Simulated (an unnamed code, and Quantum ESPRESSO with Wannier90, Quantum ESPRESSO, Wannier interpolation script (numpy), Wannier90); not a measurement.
# Hf: Hall conductivities by two programs

Aim: run one cell of Hf through two programs and see how far the Hall conductivities agree.

Calculated with the unnamed code, and Quantum ESPRESSO with Wannier90; PBEsol, plane waves, spinors with spin–orbit coupling; Wannier interpolation.

Report form: the programs' logs are mostly left out.

## (1) The starting structure

Symmetry: P6_3/mmc, No. 194, hexagonal system. The conventional cell has a = 3.197 Å, b = 3.197 Å, c = 5.058 Å, α = 90.00°, β = 90.00°, γ = 120.00°. Nearest to Hf lie 12 Hf at 3.13 to 3.20 Å.

The cell is taken from the Crystallography Open Database. 

## (2) Self-consistent run, the unnamed code

Without spin–orbit coupling the spin Hall conductivity of a non-magnetic crystal vanishes, so the run uses two-component states. It also sets the energy scale for the windows of the Wannier step. A path through the zone is solved too, as a test for the model.

input.yaml reads:

```yaml
crystal:
  lattice:
    - [3.1967, 0.0, 0.0]
    - [-1.59835, 2.7684234083, 0.0]
    - [0.0, 0.0, 5.0578]
  atoms:
    - { symbol: Hf, position: [0.3333333333, 0.6666666667, 0.25] }
    - { symbol: Hf, position: [0.6666666667, 0.3333333333, 0.75] }
kpoints:
  mp_grid: { grid: [8, 8, 4] }
  band_path:
    path:
      - [0.0, 0.0, 0.0]
      - [0.5, 0.0, 0.0]
      - [0.3333333333, 0.3333333333, 0.0]
      - [0.0, 0.0, 0.0]
      - [0.0, 0.0, 0.5]
      - [0.5, 0.0, 0.5]
    npoints: 15
scf:
  occupations: { method: fermi_dirac, width: 0.05 }
  n_extra_bands: 30
  max_iter: 120
hamiltonian:
  xc: pbesol
magnetization:
  noncollinear: true
  spin_orbit: true
output:
  write_bands: true
  eigenvalues: true
checkpoint:
  write: ck
```

On the command line:

```bash
dft run input.yaml --threads 2 --pin off --max-ram 6144MiB --backend cpu --events-out ev --progress --plain --runs-dir out
```

Wall time 28 s (2 threads of Arm Neoverse V2, shared host); peak memory 0.57 GiB.

Read from the output:

```
Fermi energy : 19.73 eV
```

The run, held to time reversal, converged; its Fermi energy lies at 19.73 eV on this program's zero.

## (3) The Wannier set

The dense sums are done on a tight-binding model made from this coarse mesh. The frozen window covers the Fermi energy, where the model has to be best; the outer window reaches high to give the trial orbitals states to project on.

Trial orbitals: Hf 6s, Hf 6p and Hf 5d (36 spinor functions). The windows are counted from the Fermi energy of the run before: outer to 31.3 eV above it, frozen to 3.0 eV.

input.yaml, the sections that differ from step 2:

```yaml
kpoints:
  mp_grid: { grid: [8, 8, 4] }
checkpoint:
  read: ck
output:
  wannier:
    kmesh: [5, 5, 3]
    projections:
      - { species: Hf, l: s, shell: 6 }
      - { species: Hf, l: p, shell: 6 }
      - { species: Hf, l: d, shell: 5 }
    seedname: w
    disentanglement: { window: [12.22, 51.06], frozen_window: [12.22, 22.73] }
# crystal, scf, hamiltonian, magnetization: as in step 2
```

It took 54 s on 2 threads; peak memory 0.99 GiB.

The run wrote the overlaps, projections and energies for the next step.

## (4) Interpolation on dense meshes

Now the model is summed over the zone. Several meshes show the convergence; the finer ones use the symmetry of the state to skip equivalent points.

A script picks the subspace from the projections, lowers the spread by a short descent, and takes spin and orbital operators from the orthonormalised projections. Pairs of states closer than 0.02 eV are damped in the spin and orbital sums (the key broadening serves the optics alone). Meshes are rounded to multiples of the Wannier mesh, and the results are averaged over the point group, which imposes its zeros and equalities. The tops of the windows are set anew from the energies on the Wannier mesh. 

berry.in reads:

```
seed = w
model = projections
fermi_energy = 19.73250
temperature = 300
threads = 2
electrons = 8
meshes = 25 25 15  50 50 30  75 75 45
reduce_mesh = true
outer_window = 12.22 50.73
frozen_window = 12.22 22.73
subspace_iterations = 15
spread_steps = 150
start = atomic
broadening = 0.2
bands_file = bands.tsv
path = 0 0 0  0.5 0 0  0.33333333 0.33333333 0  0 0 0  0 0 0.5  0.5 0 0.5
check_window = 1.5
```

On the command line:

```bash
python berry.py berry.in
```

The job ended after 66 s (2 threads; peak memory 0.59 GiB).

The model follows the run's bands within 1.5 eV of the Fermi energy to 26 meV r.m.s. and 134 meV at worst, inside the 50 and 400 meV that were set as limits.

On the meshes from coarse to fine the spin Hall component z:xy at 300 K reads -372, -367 and -368 (hbar/e) S/cm. The last step changes it by under 1 %, so at the Fermi energy the sum has settled for this model.

T = 300 K, mesh [75, 75, 45]. The spin Hall conductivity by shift of the Fermi energy, zero at the neutral filling; values in (hbar/e) S/cm:

```tsv
shift of the Fermi energy (eV)	z:xy	x:yz	y:zx
-1.50	839	641	575
-1.40	1265	698	640
-1.35	1220	695	630
-1.25	896	506	448
-1.20	762	399	351
-1.10	598	274	240
-1.00	515	215	182
-0.95	501	190	162
-0.85	516	95.4	132
-0.75	369	32.6	130
-0.70	214	99	155
-0.60	19.4	258	285
-0.55	-15.6	395	425
-0.45	-29.2	739	725
-0.35	-189	388	365
-0.30	-332	242	224
-0.20	-511	119	123
-0.10	-524	27.5	98.2
-0.05	-460	-22.6	96.2
0.00	-368	-71.3	106
0.05	-252	-120	132
0.10	-112	-173	175
0.20	196	-278	284
0.30	354	-335	226
0.35	320	-342	119
0.45	170	-386	-82
0.55	22.9	-452	-228
0.60	-56.7	-478	-304
0.70	-256	-560	-473
0.75	-420	-620	-541
0.85	-880	-802	-601
0.95	-1070	-928	-730
1.00	-1050	-1000	-860
1.10	-1033	-1181	-1167
1.20	-1110	-1139	-1187
1.25	-1130	-1080	-1158
1.35	-1098	-1006	-1094
1.40	-1048	-970	-1019
1.50	-790	-922	-840
```

## (5) SCF on spinors, Quantum ESPRESSO

The second program starts from the same cell.

scf.in reads:

```
&control
  calculation = 'scf', prefix = 'w', outdir = './tmp', pseudo_dir = './pseudo'
/
&system
  ibrav = 0, nat = 2, ntyp = 1
  ecutwfc = 49
  occupations = 'smearing', smearing = 'fd', degauss = 0.003675
  nbnd = 55
  noncolin = .true., lspinorb = .true.
/
&electrons
  conv_thr = 1e-09, mixing_beta = 0.4, mixing_mode = 'plain', electron_maxstep = 100
/
CELL_PARAMETERS angstrom
 3.19670000 0.00000000 0.00000000
 -1.59835000 2.76842341 0.00000000
 0.00000000 0.00000000 5.05780000
ATOMIC_SPECIES
 Hf 1.0 Hf.upf
ATOMIC_POSITIONS crystal
 Hf 0.33333333 0.66666667 0.25000000
 Hf 0.66666667 0.33333333 0.75000000
K_POINTS automatic
 8 8 4 0 0 0
```

On the command line:

```bash
OMP_NUM_THREADS=1 mpirun -n 2 pw.x -nk 2 -in scf.in > scf.out
```

Read from the output:

```yaml
fermi_energy: 14.45 eV
```

The run, held to time reversal, converged; its Fermi energy lies at 14.45 eV on this program's zero.

## (6) States on the Wannier mesh

This interface needs every point of a uniform mesh, without symmetry, and many empty states for the outer window.

nscf.in reads:

```
&control
  calculation = 'nscf', prefix = 'w', outdir = './tmp', pseudo_dir = './pseudo', verbosity = 'low'
/
&system
  ibrav = 0, nat = 2, ntyp = 1
  ecutwfc = 49
  occupations = 'smearing', smearing = 'fd', degauss = 0.003675
  nbnd = 90
  noncolin = .true., lspinorb = .true.
  nosym = .true., noinv = .true.
/
&electrons
  conv_thr = 1e-09, mixing_beta = 0.4, mixing_mode = 'plain', electron_maxstep = 100, diago_full_acc = .true.
/
CELL_PARAMETERS angstrom
 3.19670000 0.00000000 0.00000000
 -1.59835000 2.76842341 0.00000000
 0.00000000 0.00000000 5.05780000
ATOMIC_SPECIES
 Hf 1.0 Hf.upf
ATOMIC_POSITIONS crystal
 Hf 0.33333333 0.66666667 0.25000000
 Hf 0.66666667 0.33333333 0.75000000
K_POINTS crystal
75
 0.0000000000 0.0000000000 0.0000000000 0.01333333
 0.0000000000 0.0000000000 0.3333333333 0.01333333
 0.0000000000 0.0000000000 0.6666666667 0.01333333
 ... (the rest of the uniform mesh)
```

On the command line:

```bash
OMP_NUM_THREADS=1 mpirun -n 2 pw.x -nk 2 -in nscf.in > nscf.out
```

## (7) The interface to Wannier90

Overlaps between neighbouring points give spreads and the position operator; the spin matrices serve the spin current.

pw2wan.in reads:

```
&inputpp
  outdir = './tmp', prefix = 'w', seedname = 'w'
  write_mmn = .true., write_amn = .true., write_spn = .true., spn_formatted = .true.
/
```

On the command line:

```bash
OMP_NUM_THREADS=1 mpirun -n 2 pw2wannier90.x -in pw2wan.in > pw2wannier90.out
```

## (8) Wannier90

The subspace is chosen for smoothness across the zone with the frozen states kept; with no localisation steps the functions are the projections of the trial orbitals on that subspace.

w.win reads:

```
num_wann = 36
num_bands = 74
exclude_bands = 1-16
dis_win_max = 49.23
dis_froz_max = 17.45
dis_num_iter = 100
dis_conv_tol = 1e-7
dis_mix_ratio = 0.8
num_iter = 0
conv_tol = 1e-6
conv_window = 4
num_print_cycles = 50
guiding_centres = true
spinors = true
spn_formatted = true
write_u_matrices = true
begin projections
f=0.333333,0.666667,0.250000:s;p;d
f=0.666667,0.333333,0.750000:s;p;d
end projections
begin unit_cell_cart
ang
 3.19670000 0.00000000 0.00000000
 -1.59835000 2.76842341 0.00000000
 0.00000000 0.00000000 5.05780000
end unit_cell_cart
begin atoms_frac
Hf 0.33333333 0.66666667 0.25000000
Hf 0.66666667 0.33333333 0.75000000
end atoms_frac
mp_grid = 5 5 3
begin kpoints
 0.0000000000 0.0000000000 0.0000000000
 0.0000000000 0.0000000000 0.3333333333
 0.0000000000 0.0000000000 0.6666666667
 ... (the rest of the uniform mesh)
end kpoints
```

On the command line:

```bash
OMP_NUM_THREADS=1 mpirun -n 2 wannier90.x w > wannier90.out
```

Wannier90's subspace iteration was stopped at its cap, which is common practice; the check of the interpolation is the first test of the model.

Read from the output:

```yaml
gauge_invariant_spread: 40.00 Å²
diagonal_spread: 0.03307 Å²
off_diagonal_spread: 27.69 Å²
total_spread: 67.73 Å²
```

Interpolated by postw90 (geninterp) along a path through the zone, the model misses the run's bands near the Fermi energy by 28 meV r.m.s. (105 meV at most).

## (9) Sums over the zone

The same sums are made on Wannier90's model.

A script takes Wannier90's subspace and gauge as they are, with no iterations of its own, and reads the exact spin matrices. Pairs of states closer than 0.02 eV are damped in the spin and orbital sums (the key broadening serves the optics alone). Meshes are rounded to multiples of the Wannier mesh, and the results are averaged over the point group, which imposes its zeros and equalities. The key l_leaves_out drops the listed p shells from the orbital operator. 

berry.in reads:

```
seed = w
model = wannier90
reduce_mesh = true
fermi_energy = 14.45402
temperature = 300
threads = 2
electrons = 8
meshes = 25 25 15  50 50 30  75 75 45
outer_window = 6.88 49.23
frozen_window = 6.88 17.45
l_leaves_out = 2 5  # p shells of the metals
broadening = 0.2
```

On the command line:

```bash
python berry.py berry.in
```

It took 47 s on 2 threads; peak memory 0.42 GiB; 92 s of CPU time.

The model follows the run's bands within 1.5 eV of the Fermi energy to 28 meV r.m.s. and 105 meV at worst, inside the 50 and 400 meV that were set as limits.

On the meshes from coarse to fine the spin Hall component z:xy at 300 K reads -396, -394 and -396 (hbar/e) S/cm. The last step changes it by under 1 %, so at the Fermi energy the sum has settled for this model.

## (10) The two chains compared

Potentials: PAW in the unnamed code, norm-conserving in Quantum ESPRESSO. Cutoffs 420 and 666.7 eV, self-consistent meshes 8×8×4 and 8×8×4, smearing 0.05 and 0.05 eV.

```tsv
quantity	unnamed code	Quantum ESPRESSO
spin Hall conductivity ((hbar/e) S/cm)	-368	-396
miss along the path near the Fermi energy, r.m.s. (eV)	0.02604	0.0283
```

The runs together, line z:xy. Table of spin Hall conductivity, z:xy by shift of the Fermi energy, zero at the neutral filling; values in (hbar/e) S/cm:

```tsv
shift of the Fermi energy (eV)	unnamed code	Quantum ESPRESSO
-1.50	839	844
-1.40	1265	1238
-1.35	1220	1256
-1.25	896	930
-1.20	762	781
-1.10	598	601
-1.00	515	521
-0.95	501	514
-0.85	516	523
-0.75	369	310
-0.70	214	155
-0.60	19.4	-4.9
-0.55	-15.6	-33.1
-0.45	-29.2	-37.9
-0.35	-189	-197
-0.30	-332	-343
-0.20	-511	-523
-0.10	-524	-555
-0.05	-460	-495
0.00	-368	-396
0.05	-252	-268
0.10	-112	-120
0.20	196	173
0.30	354	320
0.35	320	297
0.45	170	152
0.55	22.9	5.9
0.60	-56.7	-72.4
0.70	-256	-282
0.75	-420	-449
0.85	-880	-904
0.95	-1070	-1083
1.00	-1050	-1061
1.10	-1033	-1054
1.20	-1110	-1123
1.25	-1130	-1124
1.35	-1098	-1053
1.40	-1048	-1001
1.50	-790	-781
```

## (11) By hand

The volume an atom is 22.38 Å³, and its cube root, d = 2.82 Å, serves as a length scale. One conductance quantum over that length gives (e²/h)/d = 3.874×10⁻⁵ S / 2.82×10⁻⁸ cm = 1374 S/cm. The computed -396 (ħ/e) × S/cm is -0.29 of that. For a sample with a resistivity of 50 μΩ cm (σ = 2×10⁴ S/cm, a value assumed for the example) the spin Hall angle, θ = (2e/ħ) σ_s/σ, would be 2 × -396/20000 = -4.0 %; authors who leave out the factor 2 quote half of that.

## (12) Results

* spin Hall conductivity, the unnamed code: -368 (hbar/e) S/cm
* spin Hall conductivity, Quantum ESPRESSO: -396 (hbar/e) S/cm

**Reading.** The spin Hall conductivities, -368 and -396, differ by 7.1 % of the larger. Along the transition series the intrinsic spin Hall conductivity tends to be negative up to about seven s and d electrons an atom and positive beyond, following the sign of L·S. This crystal has 4, and its sign follows the trend. Over the scan the two curves (z:xy) lie furthest apart at a shift of -1.45 eV (1124 against 1009), which is 9.1 % of the larger curve's peak; it is a single point of the scan and may be an artefact of the mesh. Both models are summed by one script on like meshes, so this tests the states and the Wannier functions, not the sum. The spin operators differ too: projected for the unnamed code, exact for Quantum ESPRESSO. Only the intrinsic part is computed; wherever there are carriers, scattering adds side-jump and skew parts of either sign.

[Logs and program files are shortened in this print: banners, set-up blocks, solver, clock and traceback lines can be left out without a mark of their own.]

[Logs are printed without paths, hosts, clocks, repeated set-up lines and the standing remarks that a program may print on its own settings, such as how far it seeks lower states.]

[Hosts, paths, dates, database ids (printed as entryN), source tags and the programs' standing remarks are cut or masked in the printed files.]

[Where a cell is said to come from a database of computed structures, the database is the Materials Project.]

[Lattice constants of own cells that a recipe calls measured were typed without a cited source.]

[This study's Quantum ESPRESSO runs used version 7.5.]
